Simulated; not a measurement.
# V_Ba in BaH2 (Pnma), charge 0

Wanted: the geometry of V_Ba at charge 0 in BaH2 (Pnma), and the states that it brings. We take a cell of 96 host atoms with 1 Ba taken out.

Program: an electronic-structure code. Level of theory: plane-wave PAW DFT, PBEsol, r2SCAN and HSE06 form with 0.35 exact exchange; relaxation and single points of a defect supercell. Results are calculated unless marked as measured.

Report form: the programs' logs are mostly left out.

In doubt: a hybrid run on one k-point (step 5), which bears on gaps, levels and energies.

### 1. Set-up

The cell holds 95 atoms: 31 Ba and 64 H. Its edges and angles: a = 13.286 Å, b = 10.572 Å, c = 15.416 Å, α = 90.0°, β = 90.0°, γ = 51.1°. It derives from BaH2 (space group Pnma). Nearest the centre at fractional (0.318, 0.625, 0.556): H47 at 2.55 Å, H17 at 2.57 Å, H18 at 2.57 Å, H90 at 2.59 Å, H13 at 2.78 Å, H38 at 2.87 Å, H39 at 2.87 Å, H35 at 2.94 Å.

Known beforehand: the electronic dielectric constant, (4.57, 4.49, 4.71), and the static one, (10.33, 10.22, 11.39), computed on the host (DFPT, PBEsol).

The cell's shortest repeat is 10.6 Å.

### 2. Relaxation, PBEsol

Random displacements of about 0.05 Å break the site symmetry at the start, so that the relaxation can reach a distorted minimum if there is one. Forces are taken at the zone centre alone.

Contents of q0.relax/input.yaml:

```yaml
crystal:
  lattice:
    - [6.64284504, 0.0, 0.0]
    - [6.64284504, 8.22469564, 0.0]
    - [0.0, 0.0, 7.70803701]
  atoms:
    - { symbol: Ba, position: [0.135597, 0.625, 0.388608] }
    - { symbol: Ba, position: [0.635597, 0.125, 0.388608] }
    - { symbol: Ba, position: [0.364403, 0.875, 0.611392] }
    - { symbol: Ba, position: [0.864403, 0.375, 0.611392] }
    - { symbol: Ba, position: [0.135597, 0.125, 0.111392] }
    - { symbol: Ba, position: [0.635597, 0.625, 0.111392] }
    - { symbol: Ba, position: [0.364403, 0.375, 0.888608] }
    - { symbol: Ba, position: [0.864403, 0.875, 0.888608] }
    - { symbol: H, position: [0.401984, 0.125, 0.687528] }
    - { symbol: H, position: [0.901984, 0.625, 0.687528] }
    - { symbol: H, position: [0.098016, 0.375, 0.312472] }
    - { symbol: H, position: [0.598016, 0.875, 0.312472] }
    - { symbol: H, position: [0.401984, 0.625, 0.812472] }
    - { symbol: H, position: [0.901984, 0.125, 0.812472] }
    - { symbol: H, position: [0.098016, 0.875, 0.187528] }
    - { symbol: H, position: [0.598016, 0.375, 0.187528] }
    - { symbol: H, position: [0.476518, 0.875, 0.92821] }
    - { symbol: H, position: [0.976518, 0.375, 0.92821] }
    - { symbol: H, position: [0.023482, 0.625, 0.07179] }
    - { symbol: H, position: [0.523482, 0.125, 0.07179] }
    - { symbol: H, position: [0.476518, 0.375, 0.57179] }
    - { symbol: H, position: [0.976518, 0.875, 0.57179] }
    - { symbol: H, position: [0.023482, 0.125, 0.42821] }
    - { symbol: H, position: [0.523482, 0.625, 0.42821] }
  supercell: [2, 1, 2]
  defects: [{ vacancy: 29 }]
basis:
  ecutwfc: 420
  xc_grid: 2
hamiltonian:
  xc: pbesol
kpoints:
  mp_grid: { grid: [1, 1, 1] }
scf:
  occupations: { method: fixed }
  max_iter: 80
output:
  forces: true
  charged_corrections:
    epsilon: [4.57, 4.49, 4.71]
    static_epsilon: [10.33, 10.22, 11.39]
    defect_position: [0.31776, 0.625, 0.556443]
relax:
  f_tol: 0.02
  max_steps: 60
  random_displacement: { amplitude: 0.05, seed: 387 }
checkpoint:
  write: "../q0.relax.run"
  compress: false
  write_wavefunctions: true
  write_every: 100000
```

Started as:

```sh
> dft run input.yaml --threads 32 --pin off --max-ram 131891MiB --backend cuda --events-out ev --progress --plain --runs-dir out
```

Run time: 5.7 s. Hardware: 1 × NVIDIA GB200 with 32 threads of Arm Neoverse V2, shared host; peak memory 1.3 GiB; 24 s of CPU time.

Step by step:

```
step  energy less that of the first step (eV)  largest force component (eV/Å)
   1                                   0.0000                          0.6982
   2                                  -0.7359                          0.3979
   3                                  -1.1964                          0.2795
   4                                  -1.3736                          0.2607
   5                                  -1.4729                          0.2565
   6                                  -1.5472                          0.2361
   7                                  -1.6035                          0.1544
   8                                  -1.6290                          0.0341
   9                                  -1.6312                          0.0176
```

The atoms that moved most (Å, from the sites as typed, ahead of the random displacement, the mean shift of all atoms taken out):

```
atom      dx      dy      dz  length
 H90   1.231   0.000  -0.003   1.231
 H13  -0.387   0.000  -0.653   0.759
 H39  -0.177  -0.233   0.113   0.314
 H38  -0.177   0.233   0.113   0.314
 H82   0.097  -0.245   0.142   0.299
 H35   0.097   0.245   0.142   0.299
Ba72  -0.274   0.000  -0.023   0.275
 H60  -0.057   0.000  -0.238   0.245
```

The largest force component ends at 0.0176 eV/Å, within the tolerance of 0.02 eV/Å. The energy fell by 1.63 eV, counted from the randomly displaced start.

Neighbours of the ideal centre at the end:

```
atom  distance (Å)
 H47         2.495
 H18         2.594
 H17         2.598
 H39         3.178
 H38         3.181
 H82         3.225
 H35         3.228
 H13         3.540
```

### 3. Single point on the relaxed structure

The relaxed structure is kept and the sampling changed to a 2×2×2 shifted mesh. This run also reports how far each state near the gap is spread.

The sampling is now a 2×2×2 shifted mesh.

Contents of q0.semi/input.yaml:

```yaml
crystal:
  checkpoint: "../q0.relax.run"
  host: checkpoint
basis:
  ecutwfc: 420
  xc_grid: 2
hamiltonian:
  xc: pbesol
kpoints:
  mp_grid: { grid: [2, 2, 2], shift: [0.5, 0.5, 0.5] }
scf:
  occupations: { method: fixed }
  max_iter: 80
output:
  forces: true
  charged_corrections:
    epsilon: [4.57, 4.49, 4.71]
    static_epsilon: [10.33, 10.22, 11.39]
    defect_position: [0.31776, 0.625, 0.556443]
  eigenvalues: true
  eigenstates: { localisation: true }
checkpoint:
  read: "../q0.relax.run"
  write: "../q0.semi.run"
  compress: false
  write_wavefunctions: false
  write_every: 100000
```

The job ended after 3 s (1 × NVIDIA GB200 with 32 threads; peak memory 2.1 GiB; 28 s of CPU time).

Under PBEsol at a 2×2×2 shifted mesh the largest force component on this structure is 0.09 eV/Å.

States next to the filling edge at the first k-point, on the run's own zero (eigenstates.tsv). The participation number counts the atoms that a state is spread over, of 95; bands count from 0.

```
spin  band  energy (eV)  occupation  participation  largest share on  share
both   181        4.491        2.00           41.4               H18   0.07
both   182        4.532        2.00           40.6               H13   0.07
both   183        4.604        2.00           19.0               H18   0.19
both   184        4.679        2.00           28.8               H17   0.10
both   185        4.730        2.00           38.9               H13   0.06
both   186        4.837        2.00           43.5               H47   0.09
both   187        5.098        0.00           59.0               H87   0.04
both   188        7.577        0.00           86.1               H37   0.02
both   189        7.764        0.00           75.7              Ba52   0.02
both   190        7.865        0.00           78.1               H63   0.02
both   191        7.966        0.00           82.9              Ba54   0.02
```

Under PBEsol at the first k-point of a 2×2×2 shifted mesh, the highest filled state is spread over 44 of 95 atoms, and the lowest empty one, 0.26 eV above it, is spread over 59 of 95 atoms.

### 4. Single point, r2SCAN

r2SCAN on the same structure is run to see how far the result rests on the functional, though not on the errors that semilocal functionals share; the sampling changes too, to the zone centre alone, so differences hold both changes.

The sampling is now the zone centre alone.

Contents of q0.scan/input.yaml:

```yaml
crystal:
  checkpoint: "../q0.relax.run"
  host: checkpoint
basis:
  ecutwfc: 500
  xc_grid: 2
hamiltonian:
  xc: r2scan
kpoints:
  mp_grid: { grid: [1, 1, 1] }
scf:
  occupations: { method: fixed }
  max_iter: 80
output:
  forces: true
  charged_corrections:
    epsilon: [4.57, 4.49, 4.71]
    static_epsilon: [10.33, 10.22, 11.39]
    defect_position: [0.31776, 0.625, 0.556443]
  eigenvalues: true
checkpoint:
  write: "../q0.scan.run"
  compress: false
  write_wavefunctions: false
  write_every: 100000
```

It took 1.9 s on 1 × NVIDIA GB200 with 32 threads; peak memory 1.5 GiB; 4.6 s of CPU time.

Under r2SCAN at the zone centre alone the largest force component on this structure is 0.09 eV/Å. Filled and empty levels lie 0.35 eV apart, against 0.36 eV under PBEsol at the same k-points.

### 5. Geometry, HSE06 form with 0.35 exact exchange

A change of functional changes the forces, most of all where a carrier localises, so the structure is relaxed again under HSE06 form with 0.35 exact exchange.

Contents of q0.hrelax/input.yaml:

```yaml
crystal:
  checkpoint: "../q0.relax.run"
  host: checkpoint
basis:
  ecutwfc: 420
  xc_grid: 2
hamiltonian:
  xc: { preset: hse06, exx: 0.35 }
kpoints:
  mp_grid: { grid: [1, 1, 1] }
scf:
  occupations: { method: fixed }
  max_iter: 80
output:
  forces: true
  charged_corrections:
    epsilon: [4.57, 4.49, 4.71]
    static_epsilon: [10.33, 10.22, 11.39]
    defect_position: [0.31776, 0.625, 0.556443]
relax:
  f_tol: 0.03
  max_steps: 40
  escape_saddle: false
checkpoint:
  read: "../q0.relax.run"
  write: "../q0.hrelax.run"
  compress: false
  write_wavefunctions: true
  write_every: 100000
```

It took 77 s on 1 × NVIDIA GB200 with 32 threads; peak memory 2 GiB.

The steps of the relaxation (22 of 25):

```
step  energy less that of the first step (eV)  largest force component (eV/Å)
   1                                   0.0000                          0.0865
   2                                   0.0276                          0.2738
   3                                  -0.0195                          0.0507
   4                                  -0.0383                          0.0891
   6                                  -0.3480                          0.6015
   7                                  -0.9480                          0.9382
   8                                  -1.6280                          1.0191
   9                                  -2.2235                          0.8179
  10                                  -2.6349                          0.4470
  11                                  -2.7687                          0.6740
  12                                  -3.0270                          0.5550
  14                                  -3.4398                          0.2459
  15                                  -3.5298                          0.2995
  16                                  -3.5638                          0.8423
  17                                  -3.5614                          1.6706
  18                                  -3.5936                          0.1951
  19                                  -3.6097                          0.0955
  20                                  -3.6306                          0.0966
  22                                  -3.6619                          0.0345
  23                                  -3.6619                          0.0333
  24                                  -3.6461                          0.1510
  25                                  -3.6640                          0.0065
```

Relaxation steps 2, 17, 24 were tried and not accepted.

The atoms that moved most (Å):

```
atom      dx      dy      dz  length
 H90   1.253   0.061  -1.837   2.225
 H86  -0.311  -0.693  -0.472   0.894
 H87  -0.219   0.394  -0.323   0.554
 H60  -0.241  -0.003  -0.307   0.391
Ba77   0.225  -0.021   0.260   0.345
 Ba8  -0.213   0.140  -0.087   0.269
 H71  -0.114   0.008   0.236   0.262
Ba54  -0.174  -0.127  -0.039   0.219
```

The largest force component ends at 0.0065 eV/Å, within the tolerance of 0.03 eV/Å. The energy fell by 3.66 eV.

Neighbours of the ideal centre at the end:

```
atom  distance (Å)
 H47         2.537
 H18         2.593
 H17         2.621
 H82         3.185
 H35         3.191
 H38         3.200
 H39         3.201
 H13         3.438
```

### 6. Single point on the relaxed structure

This run also reports how far each state near the gap is spread.

Contents of q0.hyb/input.yaml:

```yaml
crystal:
  checkpoint: "../q0.hrelax.run"
  host: checkpoint
basis:
  ecutwfc: 420
  xc_grid: 2
hamiltonian:
  xc: { preset: hse06, exx: 0.35 }
kpoints:
  mp_grid: { grid: [1, 1, 1] }
scf:
  occupations: { method: fixed }
  max_iter: 80
output:
  forces: true
  charged_corrections:
    epsilon: [4.57, 4.49, 4.71]
    static_epsilon: [10.33, 10.22, 11.39]
    defect_position: [0.31776, 0.625, 0.556443]
  eigenvalues: true
  eigenstates: { localisation: true }
checkpoint:
  read: "../q0.hrelax.run"
  write: "../q0.hyb.run"
  compress: false
  write_wavefunctions: true
  write_every: 100000
```

Wall time 6.1 s (1 × NVIDIA GB200 with 32 threads); peak memory 2 GiB; 20 s of CPU time.

Under HSE06 form with 0.35 exact exchange at the zone centre alone, the highest filled state is spread over 29 of 95 atoms, and the lowest empty one, 3.88 eV above it, is spread over 21 of 95 atoms.

### 7. Results

```
charge                                                                                             : 0
total moment                                                                                       : none, the run has no spin polarisation
energy gained in the first finished relaxation of this state as set up                             : 1.63 eV, from the randomly displaced start
largest displacement from the ideal sites (HSE06 form with 0.35 exact exchange)                    : 3.12 Å, counted against the far atoms
atoms nearest to the centre (HSE06 form with 0.35 exact exchange)                                  : H 2.54, H 2.59, H 2.62, H 3.19, H 3.19, H 3.20, H 3.20 Å
highest filled state at the first k-point (PBEsol, 2×2×2 shifted mesh)                             : spread over 44 of 95 atoms
lowest empty state at the first k-point (PBEsol, 2×2×2 shifted mesh)                               : 0.26 eV above it, spread over 59 of 95 atoms
highest filled state at the first k-point (HSE06 form with 0.35 exact exchange, zone centre alone) : spread over 29 of 95 atoms
lowest empty state at the first k-point (HSE06 form with 0.35 exact exchange, zone centre alone)   : 3.88 eV above it, spread over 21 of 95 atoms
```

What this shows: At charge 0 the cell relaxes by 1.63 eV from its start (a figure that depends in part on that start) in its first finished relaxation; after the last one (HSE06 form with 0.35 exact exchange) atoms stand up to 3.12 Å from the ideal sites; at the first k-point (PBEsol, 2×2×2 shifted mesh) the highest filled state is spread over 44 of 95 atoms and the lowest empty one lies 0.26 eV above it. The energy fell by 1.631 eV from the randomly displaced start; against the sites as typed, H90 ends farthest off, by 1.23 Å, once the mean shift is taken out. Under HSE06 form with 0.35 exact exchange, first to last step the energy falls by 3.664 eV; the largest move, 2.22 Å, is that of H90. Atoms in the farther half of the cell moved by 0.10 Å (median): the host may distort by itself, the coarse k-points may move its atoms, or the cell is too small for the defect's strain, so these moves and energies may not be those of an isolated defect. Keep in mind (HSE06 form with 0.35 exact exchange results): sampling at the zone centre alone can move energies of charged and open-shell states by tenths of an eV or more in cells of this size; spin–orbit coupling, which can matter with heavy atoms, is left out.

[Logs are printed without paths, hosts, clocks, repeated set-up lines and the standing remarks that a program may print on its own settings, such as how far it seeks lower states.]

[Hosts, paths, dates, database ids (printed as entryN), source tags and the programs' standing remarks are cut or masked in the printed files.]

[A defect's name tells the site on which it was built; relaxed atoms can leave that site.]

[For some hosts the program warned that the k-mesh of the response run may be too coarse for force constants and the static dielectric constant; such warnings are not shown here.]
